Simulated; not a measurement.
**Pd (fcc) as a reference phase**

Wanted: Pd (fcc) at rest, in the settings of the defect cells.

Program: an electronic-structure code. Level of theory: plane-wave PAW DFT, PBEsol; relaxation of a reference phase for chemical potentials; PAW set soft_1. Results are calculated unless marked as measured.

## Step 1: Starting point

Symmetry: Fm-3m, No. 225, cubic system. Conventional cell: a = 3.890 Å, b = 3.890 Å, c = 3.890 Å, α = 90.00°, β = 90.00°, γ = 90.00°. Nearest to Pd lie 12 Pd at 2.75 Å.

## Step 2: Reference phase

Lattice and positions are set free, within the symmetry that the program keeps.

File Pd.pbesol/input.yaml:

```yaml
crystal:
  lattice:
    - [0.0, 1.9449, 1.9449]
    - [1.9449, 0.0, 1.9449]
    - [1.9449, 1.9449, 0.0]
  atoms:
    - { symbol: Pd, position: [0.0, 0.0, 0.0] }
basis:
  ecutwfc: 420
  xc_grid: 2
hamiltonian:
  xc: pbesol
  pseudopotentials: { kind: paw, paw: { folder: soft_1 }, xc_functional: pbe }
kpoints:
  mp_grid: { grid: [17, 17, 17] }
scf:
  occupations: { method: fermi_dirac, width: 0.05 }
  max_iter: 150
output:
  forces: true
  stress: true
relax:
  f_tol: 0.01
  max_steps: 60
  cell: {}
checkpoint:
  write: "../Pd.pbesol.run"
  compress: false
  write_wavefunctions: false
  write_every: 100000
```

Launch:

```console
$ dft run input.yaml --threads 4 --pin off --max-ram 13189MiB --backend cpu --events-out ev --progress --plain --runs-dir out
```

Numbers of over 12 decimals in the logs are rounded to 6 here.

Output:

```text
[... repeated set-up lines and file paths are left out, and long positions are rounded to six places ...]
Engine: dft, aarch64-unknown-linux-gnu
Pseudopotentials: kind: paw
Pseudopotential: Pd, paw, valence charge 18, recommended cutoff 420 eV (normal), soft_1/Pd.paw
Functional definition: PBEsol
  exchange = pbesol_x
  correlation = pbesol_c
Crystal: 1 atoms, lattice volume = 14.714 Å³
Basis set: ecut = 420 eV, 283 PW (Γ), exchange–correlation on 40×40×40 points (8 copies of the dense FFT grid, shifted against one another)
Bands: 13, of which v1, the nominal top of the filled ones, is band 9 counted from 1 (8 counted from 0)
Symmetry: 48 space group operations
Space group: Fm-3m (ITA 225), of the structure as read, at distance tolerance 2.5e-5 Å
k-points: 165 of 4913
Non-local potential: Pd, projectors of the file, l = 0: 2, l = 1: 2, l = 2: 2, l = 3: 1
PAW form: soft (Blöchl's): semilocal exchange-correlation on the pseudo side does not see the compensation charge
PAW frozen core: Pd, regenerated for the run's functional, and the local potential with it (the file was generated under x = pbe(κ = 0.804, μ = 0.219515), c = pbe(β = 0.066725))
PAW one-centre angular grid: Pd, 590 points (default); XC on 64 Gauss nodes
Initial density: superposition of atomic densities (chi_scale 0.1, normalization cell)
Initial wavefunctions: pseudopotential atomic-orbital guess
Functional: x = pbesol(κ = 0.804, μ = 0.123457), c = pbesol(β = 0.046)
SCF iter   1: F=—  HF=-6907.845812 eV  |F-HF|=—  |Δ(HF+E_count)|=         —  Δρ=1.68e-1  dr2=4.18e0  ethr=3.10e-3  ⟨swp⟩=5.1  Hψ=10952  notcnv=0
preconditioner: auto → none  [metal: Δε(μ)=0.017 eV  Ē_g=13.622 eV  σ=0.050 eV  W_gap=0.08  n_scr=8 (ndim 8)  ℏωp=30.6 eV  f_vac=0.000  D(μ)=2.19/eV (n_scr^D=26)  sad-step TF]
SCF iter   2: F=—  HF=-6906.823981 eV  |F-HF|=—  |Δ(HF+E_count)|=    1.02e0  Δρ=5.89e-2  dr2=4.53e-1  ethr=3.10e-3  ⟨swp⟩=2.7  Hψ=5458  notcnv=0
SCF iter   3: F=—  HF=-6906.703231 eV  |F-HF|=—  |Δ(HF+E_count)|=   1.21e-1  Δρ=1.25e-2  dr2=1.14e-2  ethr=2.51e-3  ⟨swp⟩=2.3  Hψ=3548  notcnv=0
SCF iter   4: F=—  HF=-6906.706790 eV  |F-HF|=—  |Δ(HF+E_count)|=   3.56e-3  Δρ=1.96e-3  dr2=4.27e-4  ethr=6.31e-5  ⟨swp⟩=3.0  Hψ=4650  notcnv=0
SCF iter   5: F=—  HF=-6906.706858 eV  |F-HF|=—  |Δ(HF+E_count)|=   6.75e-5  Δρ=8.29e-5  dr2=8.73e-7  ethr=2.37e-6  ⟨swp⟩=2.8  Hψ=3684  notcnv=0
SCF iter   6: F=—  HF=-6906.706855 eV  |F-HF|=—  |Δ(HF+E_count)|=   3.24e-6  Δρ=8.12e-6  dr2=9.32e-9  ethr=5.56e-10  ⟨swp⟩=4.0  Hψ=6520  notcnv=0
SCF iter   7: F=-6906.706855 eV  HF=-6906.706855 eV  |F-HF|=2.73e-12  |Δ(HF+E_count)|=   1.35e-9  Δρ=2.89e-7  dr2=1.03e-11  ethr=5.18e-11  ⟨swp⟩=2.0  Hψ=6408  notcnv=0
SCF 1 converged in 7 iterations: F = -6906.706855 eV  dr2 = 1.03e-11
  greatest PAW one-centre occupation: 0.999 electrons in one spin orbital (limit 2), on the Pd atom at site 0 (counted from 0), in its partial waves of l = 0
relax step   1: F+E_penalty+E_count = -6906.70685476 eV  Δ(F+E_penalty+E_count) = +0.000e0 eV  max|allowed force component| = 0.000e0 eV/Å  Δτ_max = 0.0000 Å  P = -2.227 GPa  Ω = 14.714 Å³  (7 SCF iters, dr2 threshold 1.00e-7 eV, accepted)
[... the SCF cycles and remarks between the steps are left out from here to the last step ...]
relax step   2: F+E_penalty+E_count = -6906.70742243 eV  Δ(F+E_penalty+E_count) = -5.677e-4 eV  max|allowed force component| = 0.000e0 eV/Å  Δτ_max = 0.0000 Å  P = +1.758 GPa  Ω = 14.427 Å³  energy of the carried Pulay correction = +7.184e-5 eV  (5 SCF iters, dr2 threshold 1.00e-7 eV, accepted)
relax step   3: F+E_penalty+E_count = -6906.70805439 eV  Δ(F+E_penalty+E_count) = -6.320e-4 eV  max|allowed force component| = 0.000e0 eV/Å  Δτ_max = 0.0000 Å  P = -0.044 GPa  Ω = 14.552 Å³  energy of the carried Pulay correction = +4.032e-5 eV  (5 SCF iters, dr2 threshold 1.00e-7 eV, accepted)
Initial wavefunctions: pseudopotential atomic-orbital guess (no wavefunctions were taken with the density)
iter 1 solved again at ethr=1.99e-8 eV; its pass at ethr=3.10e-3 eV (dr2=3.58e-6 eV) is discarded
SCF iter   1: F=—  HF=-6906.708011 eV  |F-HF|=—  |Δ(HF+E_count)|=         —  Δρ=1.83e-5  dr2=9.89e-9  ethr=1.99e-8  ⟨swp⟩=3.1  Hψ=17114  notcnv=0
SCF iter   2: F=—  HF=-6906.708010 eV  |F-HF|=—  |Δ(HF+E_count)|=   9.46e-7  Δρ=9.07e-6  dr2=3.02e-9  ethr=5.49e-11  ⟨swp⟩=2.1  Hψ=3412  notcnv=0
SCF iter   3: F=—  HF=-6906.708010 eV  |F-HF|=—  |Δ(HF+E_count)|=   1.75e-9  Δρ=4.39e-6  dr2=6.89e-10  ethr=1.68e-11  ⟨swp⟩=2.3  Hψ=2859  notcnv=0
SCF iter   4: F=-6906.708010 eV  HF=-6906.708010 eV  |F-HF|=7.28e-12  |Δ(HF+E_count)|=  5.92e-10  Δρ=4.15e-7  dr2=9.49e-12  ethr=1.00e-12  ⟨swp⟩=3.4  Hψ=9081  notcnv=0
SCF 4 converged in 4 iterations: F = -6906.708010 eV  dr2 = 9.49e-12
relax step   4: F+E_penalty+E_count = -6906.70801036 eV  Δ(F+E_penalty+E_count) = +4.402e-5 eV  max|allowed force component| = 0.000e0 eV/Å  Δτ_max = 0.0000 Å  P = -0.036 GPa  Ω = 14.552 Å³  stress off target by 3.64e-2 GPa  SCF on the basis re-selected at this cell (its energy is not comparable with the rows above)  (4 SCF iters)
basis re-selected at this cell: Δ(F+E_penalty+E_count) = +4.402e-5 eV, ΔP = +0.007 GPa vs the last step (what re-selecting the basis moved, of the pressure what is left beyond the Pulay correction that the steps carried, after the strain that the cell walked [...]
SCF converged after 4 iterations
Free energy (F): -6906.708010 eV
Harris-Foulkes:  -6906.708010 eV  (|F-HF|=7.28e-12)
Internal energy: -6906.686643 eV  (E = F + TS)
E sigma→0 (E₀):  -6906.697327 eV
Entropy (-TS):   -0.021367 eV (-21.367 meV/atom)
Fermi energy:    19.814390 eV
--- Per-component energies (eV) ---
  E_band       = -137.090158
  E_kinetic    = 448.257012
  E_local      = -1813.643613  (includes V_loc(G=0)·N_el)
  E_nonlocal   = 372.386662
  E_hartree    = 728.519982
  E_xc         = -137.913028
  E_vxc        = -175.055113  (∫ρ·V_xc dr)
  E_paw        = -3744.869063  (= ΣΔE_a)
  E_vpaw       = -426.075223  (= ΣTr[D̂ρ^β])
  E_aug_tail   = 0.000231  (compensation charges beyond the density's cutoff)
  E_ewald      = -2759.727353
  E_core_change = 0.302525  (= ΣΔE_core)
  E_smearing   = -0.021367  (= −TS)
  E_closure    = -0.000000  (closes the sum)
  Σ components = -6906.708010   (vs F -6906.708010, Δ=0.00e0)
--- Forces (eV/Å), atoms counted from 1 ---
  atom   1  Pd     0.00000000     0.00000000    -0.00000000
  max |Σ_I F_I| component: 1.03e-32 eV/Å
--- Stress (GPa, compression-positive) ---
       -0.036420      -0.000000      -0.000000
       -0.000000      -0.036420      -0.000000
       -0.000000       0.000000      -0.036420
  P = ⅓ Tr σ = -0.0364 GPa (-0.364 kbar)
--- Relaxed structure (3 steps of the walk, 3 accepted, 1 SCFs on fresh bases) ---
  F+E_penalty+E_count = -6906.70801036 eV   max|allowed force component| = 0.000e0 eV/Å   (the final SCF, on the basis selected at the relaxed cell)
  cell:  # Å, volume = 14.5519 Å³
    - [0, 1.937746, 1.937746]
    - [1.937746, 0, 1.937746]
    - [1.937746, 1.937746, 0]
  atoms:
    - { symbol: Pd, position: [0.0, 0.0, 0.0] }
```

Elapsed: 2 s, on 4 threads of Arm Neoverse V2, shared host; peak memory 0.3 GiB.

Step by step:

```csv
step,energy less that of the first step (eV),largest force component (eV/Å),pressure (GPa),volume (Å³)
1,0.0000,0.0000,-2.23,14.71
2,-0.0006,0.0000,1.76,14.43
3,-0.0012,0.0000,-0.04,14.55
4*,-0.0012,0.0000,-0.04,14.55
```

Relaxation steps marked * repeat the geometry before them on a plane-wave basis chosen anew for their cell, so energy and pressure can jump there.

```csv
"conventional cell, symmetrised",before,after,change
a (Å),3.890,3.875,-0.4 %
b (Å),3.890,3.875,-0.4 %
c (Å),3.890,3.875,-0.4 %
volume (Å³/atom),14.71,14.55,-1.1 %
```

The relaxed structure:

```cif
data_structure
_symmetry_space_group_name_H-M 'P 1'
_symmetry_Int_Tables_number 1
_cell_length_a 2.7404
_cell_length_b 2.7404
_cell_length_c 2.7404
_cell_angle_alpha 60.000
_cell_angle_beta 60.000
_cell_angle_gamma 60.000
_cell_volume 14.55
loop_
_atom_site_label
_atom_site_type_symbol
_atom_site_fract_x
_atom_site_fract_y
_atom_site_fract_z
_atom_site_occupancy
Pd1 Pd 0.00000 0.00000 0.00000 1
```

This step gave:

```
energy per atom on the program's zero : -6906.6973 eV
```

The relaxation ends with a pressure of -0.04 GPa.

## Step 3: Results

```
volume per atom, start and end   : 14.71 and 14.55 Å³
cell vectors at the end, lengths : 2.740, 2.740, 2.740 Å
```

What this shows: The cell shrank by 1.1 % in volume. The energy per atom is on the program's own zero and has a meaning only in differences between runs alike.

[Logs are printed without paths, hosts, clocks, repeated set-up lines and the standing remarks that a program may print on its own settings, such as how far it seeks lower states.]

[Elemental Th, Pa, Ac and Ra were run at their measured lattice, without relaxation.]

[Hosts, paths, dates, database ids (printed as entryN), source tags and the programs' standing remarks are cut or masked in the printed files.]
